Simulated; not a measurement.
# CuO2 sheet: optical absorption

A sheet has no bulk dielectric constant, so the results for CuO2 are given per area.

Main program and level: unnamed code; DFT, PBE, plane-wave PAW, default files, scalar-relativistic, independent-particle optical response without local fields.

### 1. Starting point

The cell holds 6 atoms: 2 Cu and 4 O. Cell: a = 2.825 Å, b = 4.343 Å, c = 32.075 Å, α = 90.0°, β = 90.0°, γ = 90.0°. It derives from CuO2. One layer cut from layered CuO2. Vacuum lies along c. The height across the vacuum is the one that the program set for its solve, not the one typed.

### 2. Relaxation

The structure was built or cut out here, so it is relaxed before any spectrum is computed.

This step: DFT, PBE, plane-wave PAW, default files, scalar-relativistic, relaxation.

Contents of input.yaml:

```yaml
crystal:
  lattice:
    - [2.82523, 0.0, 0.0]
    - [0.0, 4.343424, 0.0]
    - [0.0, 0.0, 20.13762492]
  atoms:
    - { symbol: Cu, position: [0.0, 0.0, 0.54282269] }
    - { symbol: Cu, position: [0.5, 0.5, 0.45717731] }
    - { symbol: O, position: [0.0, 0.5, 0.5201675] }
    - { symbol: O, position: [0.0, 0.5, 0.39726631] }
    - { symbol: O, position: [0.5, 0.0, 0.4798325] }
    - { symbol: O, position: [0.5, 0.0, 0.60273369] }
  periodic: [true, true, false]
kpoints:
  mp_grid: { grid: [9, 6, 1] }
scf:
  occupations: { method: fermi_dirac, width: 0.05 }
hamiltonian:
  xc: pbe
  pseudopotentials: { kind: paw }
output:
  forces: true
  stress: true
relax:
  f_tol: 0.02
  max_steps: 50
  cell: {}
```

The run is started by

```
dft run input.yaml --threads 4 --pin off --max-ram 8192MiB --backend cpu --events-out ev --progress --plain --runs-dir out
```

Numbers of over 12 decimals in the logs are rounded to 6 here.

Log:

```text
Warning: crystal.periodic: the lattice vector that does not repeat stood 0.000° off the slab's normal, 20.138 Å along it as the deck builds it. The run solves the slab on a vector along the normal, 32.075 Å long, with every atom where it was (on the deck's vector they left 16.00 Å outside them, and the widest stretch free of ions among them is 1.21 Å). A fractional position that the run reports is one of the run's ce [...]
crystal.periodic: the lattice vector that does not repeat stood 0.000° off the slab's normal, 20.138 Å along it as the deck builds it. The run solves the slab on a vector along the normal, 32.075 Å long, with every atom where it was (on the deck's vector they left 16.00 Å outside them, and the widest stretch free of ions among them is 1.21 Å). A fractional position that the run reports is one of the run's cell, which [...]
Engine: dft, aarch64-unknown-linux-gnu
Pseudopotentials: kind: paw
Pseudopotential: Cu, paw, valence charge 19, recommended cutoff 420 eV (normal), Cu.paw
Pseudopotential: O, paw, valence charge 6, recommended cutoff 420 eV (normal), O.paw
Functional definition: PBE
  parameter kappa = 0.804
  parameter beta = 0.066725
  exchange = pbe_x(kappa = kappa, mu = beta*pi^2/3)
  correlation = pbe_c(beta = beta)
Crystal: 6 atoms, lattice volume = 393.601 Å³
Basis set: ecut = 420 eV, 7705 PW (Γ), exchange–correlation on 40×60×432 points (8 copies of the dense FFT grid, shifted against one another)
Bands: 38, of which v1, the nominal top of the filled ones, is band 31 counted from 1 (30 counted from 0)
Symmetry: 8 space group operations
Space group: Pmmn (ITA 59), of the structure as read, at distance tolerance 7.3e-5 Å
k-points: 20 of 54
Non-local potential: Cu, projectors of the file, l = 0: 3, l = 1: 2, l = 2: 3, l = 3: 1
Non-local potential: O, projectors of the file, l = 0: 2, l = 1: 2, l = 2: 1
PAW form: soft (Blöchl's): semilocal exchange-correlation on the pseudo side does not see the compensation charge
PAW one-centre angular grid: Cu, 590 points (default); XC on 64 Gauss nodes
PAW one-centre angular grid: O, 110 points (default); XC on 64 Gauss nodes
Initial density: superposition of atomic densities (neutral atoms: chi_scale 0, normalization atom), corrected by the library's trained network
Initial wavefunctions: pseudopotential atomic-orbital guess
Functional: x = pbe(κ = 0.804, μ = 0.219515), c = pbe(β = 0.066725)
SCF iter   1: F=—  HF=-15510.151702 eV  |F-HF|=—  |Δ(HF+E_count)|=         —  Δρ=4.90e-3  dr2=1.32e-1  ethr=1.77e-3  ⟨swp⟩=12.2  Hψ=4591  notcnv=0
preconditioner: auto → LDOS  [metal: Δε(μ)=0.010 eV  Ē_g=11.447 eV  σ=0.050 eV  W_gap=0.05  n_scr=50 (ndim 8)  ℏωp=12.7 eV  f_vac=0.813  D(μ)=7.05/eV (n_scr^D=40)  β→1.0]
SCF iter   2: F=—  HF=-15510.136308 eV  |F-HF|=—  |Δ(HF+E_count)|=   1.54e-2  Δρ=3.00e-3  dr2=1.72e-2  ethr=2.13e-4  ⟨swp⟩=5.5  Hψ=1517  notcnv=0  defer=6
SCF iter   3: F=—  HF=-15510.144443 eV  |F-HF|=—  |Δ(HF+E_count)|=   8.13e-3  Δρ=1.99e-3  dr2=2.48e-2  ethr=2.77e-5  ⟨swp⟩=3.5  Hψ=1409  notcnv=0  defer=6
SCF iter   4: F=—  HF=-15510.144405 eV  |F-HF|=—  |Δ(HF+E_count)|=   3.84e-5  Δρ=1.32e-3  dr2=1.10e-2  ethr=2.77e-5  ⟨swp⟩=1.8  Hψ=794  notcnv=0  defer=6
SCF iter   5: F=—  HF=-15510.144483 eV  |F-HF|=—  |Δ(HF+E_count)|=   7.83e-5  Δρ=4.02e-4  dr2=9.42e-4  ethr=1.78e-5  ⟨swp⟩=2.4  Hψ=882  notcnv=0  defer=6
SCF iter   6: F=—  HF=-15510.144655 eV  |F-HF|=—  |Δ(HF+E_count)|=   1.72e-4  Δρ=9.91e-5  dr2=3.19e-5  ethr=1.52e-6  ⟨swp⟩=2.2  Hψ=1188  notcnv=0  defer=6
SCF iter   7: F=—  HF=-15510.144519 eV  |F-HF|=—  |Δ(HF+E_count)|=   1.35e-4  Δρ=6.66e-5  dr2=1.55e-5  ethr=5.14e-8  ⟨swp⟩=2.8  Hψ=1466  notcnv=0  defer=6
SCF iter   8: F=—  HF=-15510.144534 eV  |F-HF|=—  |Δ(HF+E_count)|=   1.49e-5  Δρ=3.14e-5  dr2=2.67e-6  ethr=2.50e-8  ⟨swp⟩=1.6  Hψ=885  notcnv=0  defer=6
SCF iter   9: F=—  HF=-15510.144537 eV  |F-HF|=—  |Δ(HF+E_count)|=   3.05e-6  Δρ=2.29e-5  dr2=1.31e-6  ethr=4.30e-9  ⟨swp⟩=2.7  Hψ=1400  notcnv=0  defer=6
SCF iter  10: F=-15510.144539 eV  HF=-15510.144538 eV  |F-HF|=3.10e-7  |Δ(HF+E_count)|=   1.18e-6  Δρ=4.50e-6  dr2=4.56e-8  ethr=1.61e-10  ⟨swp⟩=5.2  Hψ=3911  notcnv=0
SCF 1 converged in 10 iterations: F = -15510.144539 eV  dr2 = 4.56e-8
  greatest PAW one-centre occupation: 1.000 electrons in one spin orbital (limit 2), on the Cu atom at site 1 (counted from 0), in its partial waves of l = 0
relax step   1: F+E_penalty+E_count = -15510.14453869 eV  Δ(F+E_penalty+E_count) = +0.000e0 eV  max|allowed force component| = 7.100e-1 eV/Å  Δτ_max = 0.0000 Å  P = -2.460 N/m  Ω = 393.601 Å³  fix = [c, alpha, beta]  reactions: c +0.000 N/m  (10 SCF iters, dr2 threshold 1.00e-7 eV, accepted)
Crystal: 6 atoms, lattice volume = 390.716 Å³
Basis set: ecut = 420 eV, 7689 PW (Γ), exchange–correlation on 40×60×432 points (8 copies of the dense FFT grid, shifted against one another)
Initial density: handed on by an earlier stage of this run
Initial wavefunctions: those handed on with the density
iter 1 solved again at ethr=1.29e-4 eV; its pass at ethr=3.10e-3 eV (dr2=8.00e-2 eV) is discarded
SCF iter   1: F=—  HF=-15510.183333 eV  |F-HF|=—  |Δ(HF+E_count)|=         —  Δρ=4.60e-3  dr2=7.91e-2  ethr=1.29e-4  ⟨swp⟩=1.9  Hψ=3047  notcnv=0
preconditioner: auto → LDOS  [metal: Δε(μ)=0.013 eV  Ē_g=11.547 eV  σ=0.050 eV  W_gap=0.06  n_scr=50 (ndim 8)  ℏωp=12.7 eV  f_vac=0.814  D(μ)=6.24/eV (n_scr^D=34)  β→1.0]
SCF iter   2: F=—  HF=-15510.169854 eV  |F-HF|=—  |Δ(HF+E_count)|=   1.35e-2  Δρ=2.04e-3  dr2=6.84e-3  ethr=1.28e-4  ⟨swp⟩=4.5  Hψ=1152  notcnv=0
SCF iter   3: F=—  HF=-15510.176142 eV  |F-HF|=—  |Δ(HF+E_count)|=   6.29e-3  Δρ=1.98e-3  dr2=1.85e-2  ethr=1.10e-5  ⟨swp⟩=3.6  Hψ=1587  notcnv=0  defer=2
SCF iter   4: F=—  HF=-15510.175645 eV  |F-HF|=—  |Δ(HF+E_count)|=   4.97e-4  Δρ=5.32e-4  dr2=7.39e-4  ethr=1.10e-5  ⟨swp⟩=2.0  Hψ=871  notcnv=0  defer=6
SCF iter   5: F=—  HF=-15510.176388 eV  |F-HF|=—  |Δ(HF+E_count)|=   7.43e-4  Δρ=1.18e-4  dr2=2.08e-5  ethr=1.19e-6  ⟨swp⟩=2.3  Hψ=1351  notcnv=0  defer=6
SCF iter   6: F=—  HF=-15510.176338 eV  |F-HF|=—  |Δ(HF+E_count)|=   5.00e-5  Δρ=1.92e-4  dr2=1.05e-4  ethr=3.35e-8  ⟨swp⟩=2.9  Hψ=1841  notcnv=0  defer=6
SCF iter   7: F=—  HF=-15510.176320 eV  |F-HF|=—  |Δ(HF+E_count)|=   1.76e-5  Δρ=5.28e-5  dr2=8.82e-6  ethr=3.35e-8  ⟨swp⟩=2.8  Hψ=1407  notcnv=0  defer=6
SCF iter   8: F=—  HF=-15510.176328 eV  |F-HF|=—  |Δ(HF+E_count)|=   8.19e-6  Δρ=3.20e-5  dr2=2.96e-6  ethr=1.42e-8  ⟨swp⟩=1.8  Hψ=952  notcnv=0  defer=6
[...]
SCF iter   5: F=—  HF=-15510.195457 eV  |F-HF|=—  |Δ(HF+E_count)|=   8.26e-4  Δρ=1.35e-4  dr2=3.04e-5  ethr=1.76e-6  ⟨swp⟩=2.4  Hψ=1324  notcnv=0  defer=6
SCF iter   6: F=—  HF=-15510.195437 eV  |F-HF|=—  |Δ(HF+E_count)|=   1.96e-5  Δρ=2.06e-4  dr2=1.24e-4  ethr=4.90e-8  ⟨swp⟩=3.0  Hψ=1876  notcnv=0  defer=6
SCF iter   7: F=—  HF=-15510.195423 eV  |F-HF|=—  |Δ(HF+E_count)|=   1.45e-5  Δρ=5.01e-5  dr2=7.94e-6  ethr=4.90e-8  ⟨swp⟩=2.4  Hψ=1261  notcnv=0  defer=8
SCF iter   8: F=—  HF=-15510.195430 eV  |F-HF|=—  |Δ(HF+E_count)|=   7.42e-6  Δρ=3.10e-5  dr2=2.83e-6  ethr=1.28e-8  ⟨swp⟩=2.6  Hψ=1259  notcnv=0  defer=8
SCF iter   9: F=-15510.195432 eV  HF=-15510.195432 eV  |F-HF|=6.04e-7  |Δ(HF+E_count)|=   1.80e-6  Δρ=1.06e-5  dr2=5.90e-7  ethr=9.68e-10  ⟨swp⟩=4.7  Hψ=3880  notcnv=0
SCF 3 converged in 9 iterations: F = -15510.195432 eV  dr2 = 5.90e-7
relax step   3: F+E_penalty+E_count = -15510.19543244 eV  Δ(F+E_penalty+E_count) = -1.910e-2 eV  max|allowed force component| = 4.790e-2 eV/Å  Δτ_max = 0.0233 Å  P = +0.038 N/m  Ω = 385.974 Å³  energy of the carried Pulay correction = +6.557e-3 eV  fix = [c, alpha, beta]  reactions: c +0.000 N/m  (9 SCF iters, dr2 threshold 6.00e-7 eV, accepted)
[...]
relax step   4: F+E_penalty+E_count = -15510.19559891 eV  Δ(F+E_penalty+E_count) = -1.665e-4 eV  max|allowed force component| = 4.826e-3 eV/Å  Δτ_max = 0.0041 Å  P = -0.036 N/m  Ω = 385.991 Å³  energy of the carried Pulay correction = +6.542e-3 eV  fix = [c, alpha, beta]  reactions: c +0.000 N/m  (8 SCF iters, dr2 threshold 1.43e-7 eV, accepted)
[...]
relax step   5: F+E_penalty+E_count = -15510.19585160 eV  Δ(F+E_penalty+E_count) = -2.527e-4 eV  max|allowed force component| = 3.367e-4 eV/Å  Δτ_max = 0.0019 Å  P = -0.000 N/m  Ω = 385.733 Å³  energy of the carried Pulay correction = +6.766e-3 eV  fix = [c, alpha, beta]  reactions: c +0.000 N/m  (9 SCF iters, dr2 threshold 5.70e-9 eV, accepted)
[...]
relax step   6: F+E_penalty+E_count = -15510.18988484 eV  Δ(F+E_penalty+E_count) = +5.967e-3 eV  max|allowed force component| = 3.608e-4 eV/Å  Δτ_max = 0.0000 Å  P = -0.104 N/m  Ω = 385.733 Å³  fix = [c, alpha, beta]  reactions: c +0.000 N/m  stress off target by 1.22e-1 N/m on what of the cell is left free  SCF on the basis re-selected at this cell (its energy is not comparable with the rows above)  (10 SCF iters)
[...]
relax step   7: F+E_penalty+E_count = -15510.19043763 eV  Δ(F+E_penalty+E_count) = -5.528e-4 eV  max|allowed force component| = 5.885e-3 eV/Å  Δτ_max = 0.0009 Å  P = -0.060 N/m  Ω = 385.175 Å³  energy of the carried Pulay correction = +4.953e-4 eV  fix = [c, alpha, beta]  reactions: c +0.000 N/m  (7 SCF iters, dr2 threshold 1.88e-8 eV, accepted)
[...]
relax step   8: F+E_penalty+E_count = -15510.19067127 eV  Δ(F+E_penalty+E_count) = -2.336e-4 eV  max|allowed force component| = 2.457e-3 eV/Å  Δτ_max = 0.0007 Å  P = +0.002 N/m  Ω = 384.920 Å³  energy of the carried Pulay correction = +7.092e-4 eV  fix = [c, alpha, beta]  reactions: c +0.000 N/m  (8 SCF iters, dr2 threshold 1.15e-8 eV, accepted)
iter 1 solved again at ethr=1.18e-6 eV; its pass at ethr=3.10e-3 eV (dr2=7.34e-4 eV) is discarded
SCF iter   1: F=—  HF=-15510.190035 eV  |F-HF|=—  |Δ(HF+E_count)|=         —  Δρ=1.04e-5  dr2=6.53e-8  ethr=1.18e-6  ⟨swp⟩=5.2  Hψ=7520  notcnv=0
eigensolver tolerance schedule: the retry pair's looser diagonalisation over-reported the residual by 11250.23 of it (diagonalisation noise at an unbounded share of the residual, at the tolerance the schedule requests for it); recorded, not acted on — ethr = c·dr2/N_el stays at c = 1.0e-1
SCF iter   2: F=—  HF=-15510.189894 eV  |F-HF|=—  |Δ(HF+E_count)|=   1.40e-4  Δρ=5.24e-6  dr2=5.01e-8  ethr=1.05e-10  ⟨swp⟩=5.3  Hψ=2811  notcnv=0
SCF iter   3: F=—  HF=-15510.189894 eV  |F-HF|=—  |Δ(HF+E_count)|=   2.58e-8  Δρ=1.88e-6  dr2=8.62e-9  ethr=8.09e-11  ⟨swp⟩=2.5  Hψ=1466  notcnv=0
SCF iter   4: F=—  HF=-15510.189894 eV  |F-HF|=—  |Δ(HF+E_count)|=   3.64e-8  Δρ=4.33e-7  dr2=2.52e-10  ethr=1.39e-11  ⟨swp⟩=3.1  Hψ=1552  notcnv=0
SCF iter   5: F=—  HF=-15510.189894 eV  |F-HF|=—  |Δ(HF+E_count)|=   3.36e-8  Δρ=2.44e-7  dr2=2.32e-10  ethr=1.00e-12  ⟨swp⟩=2.5  Hψ=1403  notcnv=0
SCF iter   6: F=—  HF=-15510.189894 eV  |F-HF|=—  |Δ(HF+E_count)|=   1.55e-9  Δρ=2.19e-7  dr2=1.51e-10  ethr=1.00e-12  ⟨swp⟩=1.4  Hψ=805  notcnv=0
SCF iter   7: F=—  HF=-15510.189894 eV  |F-HF|=—  |Δ(HF+E_count)|=  3.53e-10  Δρ=1.72e-7  dr2=9.57e-11  ethr=1.00e-12  ⟨swp⟩=1.5  Hψ=855  notcnv=0
SCF iter   8: F=-15510.189894 eV  HF=-15510.189894 eV  |F-HF|=5.80e-10  |Δ(HF+E_count)|=  8.19e-11  Δρ=6.44e-8  dr2=1.40e-11  ethr=1.00e-12  ⟨swp⟩=4.8  Hψ=3505  notcnv=0
SCF 9 converged in 8 iterations: F = -15510.189894 eV  dr2 = 1.40e-11
relax step   9: F+E_penalty+E_count = -15510.18989435 eV  Δ(F+E_penalty+E_count) = +7.769e-4 eV  max|allowed force component| = 2.466e-3 eV/Å  Δτ_max = 0.0000 Å  P = -0.005 N/m  Ω = 384.920 Å³  fix = [c, alpha, beta]  reactions: c +0.000 N/m  stress off target by 8.93e-3 N/m on what of the cell is left free  SCF on the basis re-selected at this cell (its energy is not comparable with the rows above)  (8 SCF iters)
basis re-selected at this cell: Δ(F+E_penalty+E_count) = +7.769e-4 eV, ΔP = -0.006 N/m vs the last step (what re-selecting the basis moved, of the pressure what is left beyond the Pulay correction that the steps carried, after the strain that the cell walked since its last selection, with what the two solves' SCF thresholds leave and, on support functions, any second-order correction that the steps lacked; it is no m [...]
SCF converged after 8 iterations
Free energy (F): -15510.189894 eV
Harris-Foulkes:  -15510.189894 eV  (|F-HF|=5.80e-10)
Internal energy: -15510.139515 eV  (E = F + TS)
E sigma→0 (E₀):  -15510.164705 eV
Entropy (-TS):   -0.050379 eV (-8.397 meV/atom)
Fermi energy:    -8.304361 eV
--- Per-component energies (eV) ---
  E_band       = -2082.925123
  E_kinetic    = 1277.243741
  E_local      = -204473.568868  (includes V_loc(G=0)·N_el)
  E_nonlocal   = 941.089428
  E_hartree    = 100877.650008
  E_xc         = -469.881199
  E_vxc        = -601.763753  (∫ρ·V_xc dr)
  E_paw        = -3921.941040  (= ΣΔE_a)
  E_vpaw       = -981.236127  (= ΣTr[D̂ρ^β])
  E_aug_tail   = 0.009634  (compensation charges beyond the density's cutoff)
  E_ewald      = 90259.258780
  E_smearing   = -0.050379  (= −TS)
  E_closure    = -0.000000  (closes the sum)
  Σ components = -15510.189894   (vs F -15510.189894, Δ=0.00e0)
--- Forces (eV/Å), atoms counted from 1 ---
  atom   1  Cu    -0.00000000     0.00000000     0.00246592
  atom   2  Cu    -0.00000000     0.00000000    -0.00246592
  atom   3  O     -0.00000000     0.00000000     0.00000171
  atom   4  O      0.00000000     0.00000000     0.00079089
  atom   5  O     -0.00000000     0.00000000    -0.00000171
  atom   6  O      0.00000000     0.00000000    -0.00079089
  max |Σ_I F_I| component: 1.71e-24 eV/Å
--- 2D stress c σ (N/m, compression-positive) ---
       -0.000683      -0.000000       0.000000
       -0.000000      -0.008931      -0.000000
        0.000000       0.000000       0.000000
  P = ½ c Tr σ = -0.0048 N/m
--- Relaxed structure (7 steps of the walk, 7 accepted, 2 SCFs on fresh bases) ---
  F+E_penalty+E_count = -15510.18989435 eV   max|allowed force component| = 2.466e-3 eV/Å   (the final SCF, on the basis selected at the relaxed cell)
  cell:  # Å, volume = 384.9203 Å³
    - [2.793035, 0.0, 0.0]
    - [0.0, 4.296595, 0.0]
    - [0.0, 0.0, 32.075250]
  atoms:
    - { symbol: Cu, position: [0, 0, 0.340675] }
    - { symbol: Cu, position: [0.5, 0.500000, 0.287149] }
    - { symbol: O, position: [0, 0.500000, 0.326748] }
    - { symbol: O, position: [0, 0.500000, 0.250538] }
    - { symbol: O, position: [0.5, 0, 0.301077] }
    - { symbol: O, position: [0.5, 0, 0.377286] }
```

Run time: 48 s. Hardware: 4 threads of Arm Neoverse V1, shared host; peak memory 0.83 GiB; 2.7 min of CPU time.

With the open boundary the program solves in a cell lengthened to 32.1 Å along the normal; volumes below are of that cell.

Relaxation path:

```tsv
step	energy less that of the first step (eV)	largest force component (eV/Å)	volume (Å³)
1	0.0000	0.7100	393.60
2	-0.0318	0.4145	390.72
3	-0.0509	0.0479	385.97
4	-0.0511	0.0048	385.99
5	-0.0513	0.0003	385.73
6*	-0.0453	0.0004	385.73
7	-0.0459	0.0059	385.17
8	-0.0461	0.0025	384.92
9*	-0.0454	0.0025	384.92
```

Relaxation steps marked * repeat the geometry before them on a plane-wave basis chosen anew for their cell, so energy and pressure can jump there.

The run keeps the 8 symmetry operations that it works with, so distortions that break them were not tested.

```tsv
cell as run	before	after	change
a (Å)	2.825	2.793	-1.1 %
b (Å)	4.343	4.297	-1.1 %
```

The atoms that moved most (Å, along periodic axes as changes of fractional coordinates times the final cell, across vacuum about the mean position):

```tsv
atom	dx	dy	dz	length
O6	0.000	0.000	-0.036	0.036
O4	0.000	0.000	0.036	0.036
O5	0.000	0.000	-0.006	0.006
O3	0.000	0.000	0.006	0.006
```

The relaxed structure:

```xyz
6
Lattice="2.7930 0.0000 0.0000 0.0000 4.2966 0.0000 0.0000 0.0000 32.0753" Properties=species:S:1:pos:R:3
Cu    0.0000    0.0000   10.9273
Cu    1.3965    2.1483    9.2104
O     0.0000    2.1483   10.4805
O     0.0000    2.1483    8.0361
O     1.3965    0.0000    9.6571
O     1.3965    0.0000   12.1015
```

The relaxation ends with a largest force component of 0.0025 eV/Å.

(Continued in part 2 of 2.)

[Logs are printed without paths, hosts, clocks, repeated set-up lines and the standing remarks that a program may print on its own settings, such as how far it seeks lower states.]

[Hosts, paths, dates, database ids (printed as entryN), source tags and the programs' standing remarks are cut or masked in the printed files.]
